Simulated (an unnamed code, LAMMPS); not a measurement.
**How settings change the result for amorphous 62In2O3-38SiO2 (mol %) (89 atoms)**

One fixed geometry of amorphous 62In2O3-38SiO2 (mol %) (89 atoms) is solved on a ladder of settings. A setting counts as converged where the r.m.s. difference of forces stays under 1 % of the r.m.s. force.

Method: Kohn-Sham DFT, PBE, PAW (set soft_2), plane waves, in the unnamed code.

## (1) The starting structure

The cell holds 89 atoms: 26 In, 8 Si and 55 O. Its edges and angles: a = 10.817 Å, b = 10.817 Å, c = 10.817 Å, α = 90.0°, β = 90.0°, γ = 90.0°. 89 atoms (26 Sc, 8 Si, 55 O) placed at random at 3.2 g/cm³, melted at 5000 K for 10 ps at fixed volume with the Morse and Coulomb pair potential with partial charges (Pedone, Malavasi, Menziani, Cormack and Segre, J. Phys. Chem. B 110, 11780 (2006)). Quenched from 5000 K to 300 K at 50 K/ps and fixed volume, held 10 ps at zero pressure, then minimised at fixed cell. Then Sc was replaced by In and the cell scaled by 1.031 (the potential has no terms for the new elements, so the cell is a start for a DFT relaxation).

Limits known from the start: The quench rate of 50 K/ps is orders of magnitude faster than experiment, which tends to freeze in extra defects. The starting topology of bonds comes from the classical model, and needn't be the one that DFT or experiment would give. Sampling is at Γ alone, for a cell whose shortest periodic width is 11 Å.

## (2) The classical run that made the cell

A classical potential supplies the starting structure, since it reaches far longer times than DFT.

This step: classical MD, Morse and Coulomb pair potential with partial charges (Pedone, Malavasi, Menziani, Cormack and Segre, J. Phys. Chem. B 110, 11780 (2006)) (LAMMPS 22 Jul 2025 - Update 4).

Input file in.lmp:

```
# melt-quench of Sc26Si8O55
units metal
atom_style charge
boundary p p p
region box block 0 10.5643 0 10.5643 0 10.5643
create_box 3 box
mass 1 44.9559   # Sc
mass 2 28.0850   # Si
mass 3 15.9990   # O
create_atoms 1 random 26 646084 NULL overlap 1.5 maxtry 2000
create_atoms 2 random 8 646091 NULL overlap 1.5 maxtry 2000
create_atoms 3 random 55 646098 NULL overlap 1.5 maxtry 2000
pair_style hybrid/overlay pedone 5.5 coul/long 8.0
pair_coeff * * coul/long
pair_coeff 1 3 pedone 0.000333 3.144445 3.200000 2.6   # Sc-O
pair_coeff 2 3 pedone 0.340554 2.006700 2.100000 1   # Si-O
pair_coeff 3 3 pedone 0.042395 1.379316 3.618701 22   # O-O
set type 1 charge 1.8
set type 2 charge 2.4
set type 3 charge -1.2
kspace_style pppm 1.0e-4
neigh_modify delay 0 every 1 check yes
thermo_style custom step time temp pe press density
thermo_modify norm yes
timestep 0.002
thermo 100
min_style cg
minimize 1e-4 1e-4 200 2000
reset_timestep 0
velocity all create 5000 646085 mom yes dist gaussian
fix lim all nve/limit 0.05
fix lan all langevin 5000 5000 0.2 646086 zero yes
thermo 500
run 1000 post no
# [... 10 lines left out ...]
thermo 1666
fix md all npt temp 300 300 0.2 iso 0 0 2
run 5000 post no
unfix md
thermo 100
min_style cg
minimize 0 1e-3 2000 20000
write_dump all custom glass.dump id type xs ys zs modify sort id
```

On the command line:

```sh
lmp -in in.lmp -log none -nocite
```

Numbers of over 12 decimals in the logs are rounded to 6 here.

The program printed:

```text
LAMMPS (22 Jul 2025 - Update 4)
Created orthogonal box = (0 0 0) to (10.5643 10.5643 10.5643)
Created 26 atoms
Created 8 atoms
Created 55 atoms
PPPM initialization ...
  G vector (1/distance) = 0.3852853
  grid = 12 12 12
  estimated relative force accuracy = 4.8377065e-05
   Step          Time           Temp          PotEng         Press         Density
         0   0              0              0.39552257     1191827.8      3.2019734
        96   0.192          0             -12.924818     -4317.9091      3.2019734
Minimization stats:
  Stopping criterion = energy tolerance
[... 37 lines left out ...]
     56644   113.288        314.69529     -13.017984     -6759.123       3.224497
     58000   116            318.0042      -13.01264      -7192.2515      3.2686682
   Step          Time           Temp          PotEng         Press         Density
     58000   116            318.0042      -13.01264      -7191.927       3.2686682
     58017   116.034        318.0042      -13.05409      -2212.6152      3.2686682
Minimization stats:
  Stopping criterion = linesearch alpha is zero
  Energy initial, next-to-last, final =
     -13.0126397584108  -13.0540903055445  -13.0540903055445
  Force two-norm initial, final = 11.752495 0.4023131
  Iterations, force evaluations = 17 67
```

## (3) Plane-wave single point

The first run fixes the reference, at a cutoff of 420 eV.

Input file input.yaml:

```yaml
crystal:
  lattice:
    - [10.8172, 0.0, 0.0]
    - [0.0, 10.8172, 0.0]
    - [0.0, 0.0, 10.8172]
  atoms:
    - { symbol: In, position: [0.65209, 0.40333, 0.3303] }
    - { symbol: In, position: [0.44516, 0.63244, 0.19471] }
    - { symbol: In, position: [0.48935, 0.14344, 0.19086] }
    - { symbol: In, position: [0.43449, 0.54544, 0.86498] }
    - { symbol: In, position: [0.25732, 0.38234, 0.67116] }
    - { symbol: In, position: [0.10769, 0.60049, 0.3882] }
    - { symbol: In, position: [0.67386, 0.41783, 0.01973] }
    - { symbol: In, position: [0.97484, 0.35348, 0.27265] }
    - { symbol: In, position: [0.95836, 0.55503, 0.82002] }
    - { symbol: In, position: [0.0171, 0.91128, 0.01052] }
    - { symbol: In, position: [0.14683, 0.58841, 0.05771] }
    - { symbol: In, position: [0.30953, 0.36921, 0.28446] }
    - { symbol: In, position: [0.40281, 0.54991, 0.50151] }
    - { symbol: In, position: [0.77952, 0.16041, 0.13249] }
    - { symbol: In, position: [0.94546, 0.83383, 0.62519] }
    - { symbol: In, position: [0.02815, 0.12327, 0.67461] }
    - { symbol: In, position: [0.93099, 0.90563, 0.34576] }
    - { symbol: In, position: [0.3453, 0.04434, 0.74065] }
    - { symbol: In, position: [0.58738, 0.22819, 0.78002] }
    - { symbol: In, position: [0.64488, 0.78876, 0.48348] }
    - { symbol: In, position: [0.19964, 0.07097, 0.26713] }
    - { symbol: In, position: [0.86355, 0.63353, 0.1178] }
    - { symbol: In, position: [0.67828, 0.58508, 0.70408] }
    - { symbol: In, position: [0.79576, 0.13246, 0.4939] }
    - { symbol: In, position: [0.23001, 0.72538, 0.75555] }
    - { symbol: In, position: [0.80865, 0.07354, 0.84826] }
    - { symbol: Si, position: [0.02858, 0.28982, 0.96304] }
    - { symbol: Si, position: [0.58154, 0.83248, 0.89671] }
    - { symbol: Si, position: [0.94926, 0.40973, 0.58637] }
    - { symbol: Si, position: [0.32256, 0.85857, 0.49696] }
    - { symbol: Si, position: [0.48526, 0.22729, 0.50615] }
    - { symbol: Si, position: [0.66658, 0.85337, 0.18461] }
    - { symbol: Si, position: [0.31867, 0.26102, 0.96332] }
    - { symbol: Si, position: [0.32917, 0.90343, 0.03655] }
    - { symbol: O, position: [0.05747, 0.44272, 0.94851] }
    - { symbol: O, position: [0.16916, 0.22476, 0.97876] }
    - { symbol: O, position: [0.33612, 0.57587, 0.68543] }
    - { symbol: O, position: [0.43668, 0.89407, 0.92072] }
    - { symbol: O, position: [0.6281, 0.27846, 0.17993] }
    - { symbol: O, position: [0.27356, 0.8829, 0.65176] }
    - { symbol: O, position: [0.5893, 0.60058, 0.53027] }
    - { symbol: O, position: [0.26978, 0.53812, 0.19517] }
    - { symbol: O, position: [0.41313, 0.16376, 0.88553] }
    - { symbol: O, position: [0.95955, 0.4626, 0.4443] }
    - { symbol: O, position: [0.20243, 0.9214, 0.95531] }
    - { symbol: O, position: [0.07109, 0.43741, 0.67686] }
    - { symbol: O, position: [0.97303, 0.00603, 0.52131] }
    - { symbol: O, position: [0.56051, 0.70221, 0.81909] }
    - { symbol: O, position: [0.51794, 0.53324, 0.04267] }
    - { symbol: O, position: [0.23072, 0.4573, 0.45062] }
    - { symbol: O, position: [0.14712, 0.25707, 0.27551] }
    - { symbol: O, position: [0.77042, 0.75113, 0.63346] }
    - { symbol: O, position: [0.86354, 0.02297, 0.02742] }
    - { symbol: O, position: [0.85058, 0.20187, 0.31391] }
    - { symbol: O, position: [0.631, 0.00443, 0.18159] }
    - { symbol: O, position: [0.32228, 0.37918, 0.86608] }
    - { symbol: O, position: [0.9659, 0.22086, 0.84414] }
    - { symbol: O, position: [0.47516, 0.48131, 0.3273] }
    - { symbol: O, position: [0.63352, 0.80336, 0.04065] }
    - { symbol: O, position: [0.36992, 0.28359, 0.10482] }
    - { symbol: O, position: [0.63058, 0.26008, 0.46373] }
    - { symbol: O, position: [0.47058, 0.86281, 0.51431] }
    - { symbol: O, position: [0.96272, 0.96603, 0.77775] }
    - { symbol: O, position: [0.21278, 0.18163, 0.68708] }
    - { symbol: O, position: [0.75605, 0.49623, 0.19987] }
    - { symbol: O, position: [0.00131, 0.75374, 0.44525] }
    - { symbol: O, position: [0.00499, 0.71747, 0.01065] }
    - { symbol: O, position: [0.66272, 0.94184, 0.84115] }
    - { symbol: O, position: [0.8049, 0.54854, 0.94267] }
    - { symbol: O, position: [0.58458, 0.76308, 0.27921] }
    - { symbol: O, position: [0.93752, 0.28429, 0.08537] }
    - { symbol: O, position: [0.05826, 0.95557, 0.20476] }
    - { symbol: O, position: [0.41556, 0.20317, 0.36847] }
    - { symbol: O, position: [0.47686, 0.13328, 0.62496] }
    - { symbol: O, position: [0.9383, 0.26148, 0.56807] }
    - { symbol: O, position: [0.27319, 0.6459, 0.92284] }
    - { symbol: O, position: [0.28517, 0.714, 0.45351] }
    - { symbol: O, position: [0.5862, 0.42696, 0.80076] }
    - { symbol: O, position: [0.34232, 0.0284, 0.13068] }
    - { symbol: O, position: [0.01994, 0.54676, 0.21036] }
    - { symbol: O, position: [0.73809, 0.14752, 0.68334] }
    - { symbol: O, position: [0.42593, 0.35384, 0.56897] }
    - { symbol: O, position: [0.74986, 0.94635, 0.42409] }
    - { symbol: O, position: [0.81384, 0.80658, 0.20846] }
    - { symbol: O, position: [0.34915, 0.7903, 0.13039] }
    - { symbol: O, position: [0.26354, 0.96365, 0.41182] }
    - { symbol: O, position: [0.04397, 0.70102, 0.72794] }
    - { symbol: O, position: [0.69884, 0.22535, 0.9444] }
    - { symbol: O, position: [0.84183, 0.48068, 0.67075] }
kpoints:
  mp_grid: { grid: [1, 1, 1] }
hamiltonian:
  xc: pbe
scf:
  occupations: { method: fermi_dirac, width: 0.025 }
output:
  forces: true
  stress: true
  populations: intrinsic
  dos:
    method: { smearing: { sigma: 0.1 } }
    de: 0.1
    projected: { site_lists: { In: [In], O: [O], Si: [Si] } }
  eigenvalues: true
  bader: true
  write_density: true
  write_potential: true
  volumetric_format: npy
  elf: true
```

On the command line:

```sh
dft run input.yaml --threads 4 --pin off --max-ram 8192MiB --backend cpu --events-out ev --progress --plain --runs-dir out
```

The program printed:

```text
Engine: dft, x86_64-unknown-linux-gnu
Pseudopotentials: kind: paw
Pseudopotential: In, paw, valence charge 13, recommended cutoff 420 eV (normal), In.paw
Pseudopotential: Si, paw, valence charge 4, recommended cutoff 420 eV (normal), Si.paw
Pseudopotential: O, paw, valence charge 6, recommended cutoff 420 eV (normal), O.paw
[... 5 lines on functional and potentials left out ...]
Crystal: 89 atoms, lattice volume = 1265.740 Å³
Basis set: ecut = 420 eV, 24837 PW (Γ), exchange–correlation on 150×150×150 points (8 copies of the dense FFT grid, shifted against one another)
Bands: 439, of which v1, the nominal top of the filled ones, is band 350 counted from 1 (349 counted from 0)
Symmetry: 1 space group operations
Space group: P1 (ITA 1), of the structure as read, at distance tolerance 1.1e-4 Å
k-points: 1
[... 7 lines on functional and potentials left out ...]
Initial density: superposition of atomic densities (neutral atoms: chi_scale 0, normalization atom), corrected by the library's trained network
Initial wavefunctions: pseudopotential atomic-orbital guess
Functional: x = pbe(κ = 0.804, μ = 0.219515), c = pbe(β = 0.066725)
SCF iter   1: F=—  HF=-181856.569022 eV  |F-HF|=—  |Δ(HF+E_count)|=         —  Δρ=2.60e-3  dr2=9.29e-2  ethr=1.77e-3  ⟨swp⟩=6.0  Hψ=1873  notcnv=0  defer=11
preconditioner: auto → Resta (q_TF=auto, 2.472 Å⁻¹)  ε∞=4.1  [insulator: Δε(μ)=0.757 eV  Ē_g=15.698 eV  σ=0.025 eV  W_gap=1.00  n_scr=340 (ndim 8)  ℏωp=27.6 eV  f_vac=0.089  D(μ)=0.00/eV (n_scr^D=0)  ε∞_Penn≈4.1]
SCF iter   2: F=—  HF=-181856.561542 eV  |F-HF|=—  |Δ(HF+E_count)|=   7.48e-3  Δρ=1.43e-3  dr2=2.11e-2  ethr=1.33e-5  ⟨swp⟩=2.0  Hψ=671  notcnv=0  defer=84
SCF iter   3: F=—  HF=-181856.561859 eV  |F-HF|=—  |Δ(HF+E_count)|=   3.18e-4  Δρ=6.41e-4  dr2=7.28e-3  ethr=3.01e-6  ⟨swp⟩=2.0  Hψ=668  notcnv=0  defer=84
SCF iter   4: F=—  HF=-181856.561679 eV  |F-HF|=—  |Δ(HF+E_count)|=   1.80e-4  Δρ=2.35e-4  dr2=8.23e-4  ethr=1.04e-6  ⟨swp⟩=2.0  Hψ=665  notcnv=0  defer=84
SCF iter   5: F=—  HF=-181856.561680 eV  |F-HF|=—  |Δ(HF+E_count)|=   1.35e-6  Δρ=1.32e-4  dr2=2.40e-4  ethr=1.18e-7  ⟨swp⟩=2.0  Hψ=669  notcnv=0  defer=84
SCF iter   6: F=—  HF=-181856.561772 eV  |F-HF|=—  |Δ(HF+E_count)|=   9.19e-5  Δρ=4.55e-5  dr2=3.23e-5  ethr=3.43e-8  ⟨swp⟩=2.0  Hψ=667  notcnv=0  defer=84
SCF iter   7: F=—  HF=-181856.560027 eV  |F-HF|=—  |Δ(HF+E_count)|=   1.74e-3  Δρ=2.96e-5  dr2=1.09e-5  ethr=4.62e-9  ⟨swp⟩=2.0  Hψ=788  notcnv=0  defer=84
SCF iter   8: F=—  HF=-181856.560029 eV  |F-HF|=—  |Δ(HF+E_count)|=   1.84e-6  Δρ=9.35e-6  dr2=1.28e-6  ethr=1.56e-9  ⟨swp⟩=2.0  Hψ=701  notcnv=0  defer=84
SCF iter   9: F=—  HF=-181856.560031 eV  |F-HF|=—  |Δ(HF+E_count)|=   1.37e-6  Δρ=7.77e-6  dr2=7.39e-7  ethr=1.83e-10  ⟨swp⟩=2.0  Hψ=703  notcnv=0  defer=84
SCF iter  10: F=-181856.560031 eV  HF=-181856.560031 eV  |F-HF|=3.90e-8  |Δ(HF+E_count)|=   3.70e-8  Δρ=1.76e-6  dr2=4.76e-8  ethr=1.43e-11  ⟨swp⟩=14.0  Hψ=3619  notcnv=0
SCF 1 converged in 10 iterations: F = -181856.560031 eV  dr2 = 4.76e-8
  greatest PAW one-centre occupation: 0.991 electrons in one spin orbital (limit 2), on the In atom at site 12 (counted from 0), in its partial waves of l = 2
SCF converged after 10 iterations
Free energy (F): -181856.560031 eV
Harris-Foulkes:  -181856.560031 eV  (|F-HF|=3.90e-8)
Internal energy: -181856.560029 eV  (E = F + TS)
E sigma→0 (E₀):  -181856.560030 eV
Entropy (-TS):   -0.000001 eV (-0.000 meV/atom)
Fermi energy:    6.762723 eV
--- Per-component energies (eV) ---
  E_band       = -1670.361814
  E_kinetic    = 16341.332269
  E_local      = -55314.735519  (includes V_loc(G=0)·N_el)
  E_nonlocal   = 12479.145012
  E_hartree    = 21500.971714
  E_xc         = -10039.788703
  E_vxc        = -8069.022682  (∫ρ·V_xc dr)
  E_paw        = -120984.215269  (= ΣΔE_a)
  E_vpaw       = -10109.154697  (= ΣTr[D̂ρ^β])
  E_aug_tail   = 0.135243  (compensation charges beyond the density's cutoff)
  E_ewald      = -45839.404778
  E_smearing   = -0.000001  (= −TS)
  E_closure    = -0.000000  (closes the sum)
  Σ components = -181856.560031   (vs F -181856.560031, Δ=0.00e0)
--- Forces (eV/Å), atoms counted from 1 ---
  atom   1  In     0.09324867     0.08669612     0.10118078
  atom   2  In     0.26288875     1.00142478    -0.89372204
  atom   3  In     0.15352449    -0.72673393    -0.31215815
  atom   4  In    -0.01609336    -0.12027919     0.82534277
  atom   5  In    -0.72021167    -0.84281898     0.21063048
  atom   6  In     0.21351157     0.68670233     0.49166158
  atom   7  In    -0.22625159     0.14862877    -0.60171412
  atom   8  In    -0.05606499    -0.38695274     0.00642960
  atom   9  In     0.13045323    -0.30523252     0.03702869
  atom  10  In     0.19875258     0.46867812     0.14754266
  atom  11  In     0.87390558    -0.06676501    -0.02789995
  atom  12  In    -0.73198361    -0.01961956     0.01205789
  atom  13  In     0.37909235     1.13818671     0.11548984
  atom  14  In     0.49477164    -0.77902807     0.07135510
[...]
atom  88  O     -0.17647675     0.29976368     0.32438678
  atom  89  O      0.36369830    -0.29379068    -0.12575073
  max |Σ_I F_I| component: 2.95e-5 eV/Å
--- Stress (GPa, compression-positive) ---
       -0.121638       0.691917       0.393450
        0.691917      -3.780973      -1.016829
        0.393451      -1.016829      -3.592545
  P = ⅓ Tr σ = -2.4984 GPa (-24.984 kbar)
--- Band table (eV) ---
  k-point 0: bands = ["-12.8629", "-12.6873", "-12.5068", "-12.4808", [... 423 levels ...], "15.6520", "15.7046", "15.7947", "15.8350", "15.8894", "15.9154", "15.9315", "16.0603", "16.0833", "16.1326", "16.1806", "16.2622"]
--- intrinsic populations: 89 sites ---
  site symbol       q [e]
     0     In     11.7911
     1     In     11.7832
     2     In     11.7563
[...]
88      O      6.8224
  spilling = 0.000000 (of n_electrons = 700.000000)
--- Bader charges: 89 sites ---
  site symbol  charge [e]  shift [e]
     0     In      1.8149     0.0028
     1     In      1.8927     0.0014
     2     In      1.8966     0.0019
[...]
88      O     -1.4502     0.0019
  estimated error of the sums over rays = 5.2e-4 e
```

Run time: 3.6 min. Hardware: 4 threads of Intel Xeon Platinum 8488C (Sapphire Rapids), shared host; peak memory 2 GiB; 14 min of CPU time.

Read from the output:

```
free energy                                      : -181856.5600 eV
free energy per atom                             : -2043.3321 eV/atom
SCF cycles                                       : 10
pressure                                         : -2.498 GPa
r.m.s. force component                           : 0.3684 eV/Å
longest force                                    : 1.78 eV/Å
Fermi energy                                     : 6.763 eV
gap (highest filled to lowest empty level) : 0.6961 eV
```

The r.m.s. force component of 0.37 eV/Å and the pressure of -2.5 GPa set the scale for the differences below.

[end of part 1 of 3]

[Logs are printed without paths, hosts, clocks, repeated set-up lines and the standing remarks that a program may print on its own settings, such as how far it seeks lower states.]

[Hosts, paths, dates, database ids (printed as entryN), source tags and the programs' standing remarks are cut or masked in the printed files.]
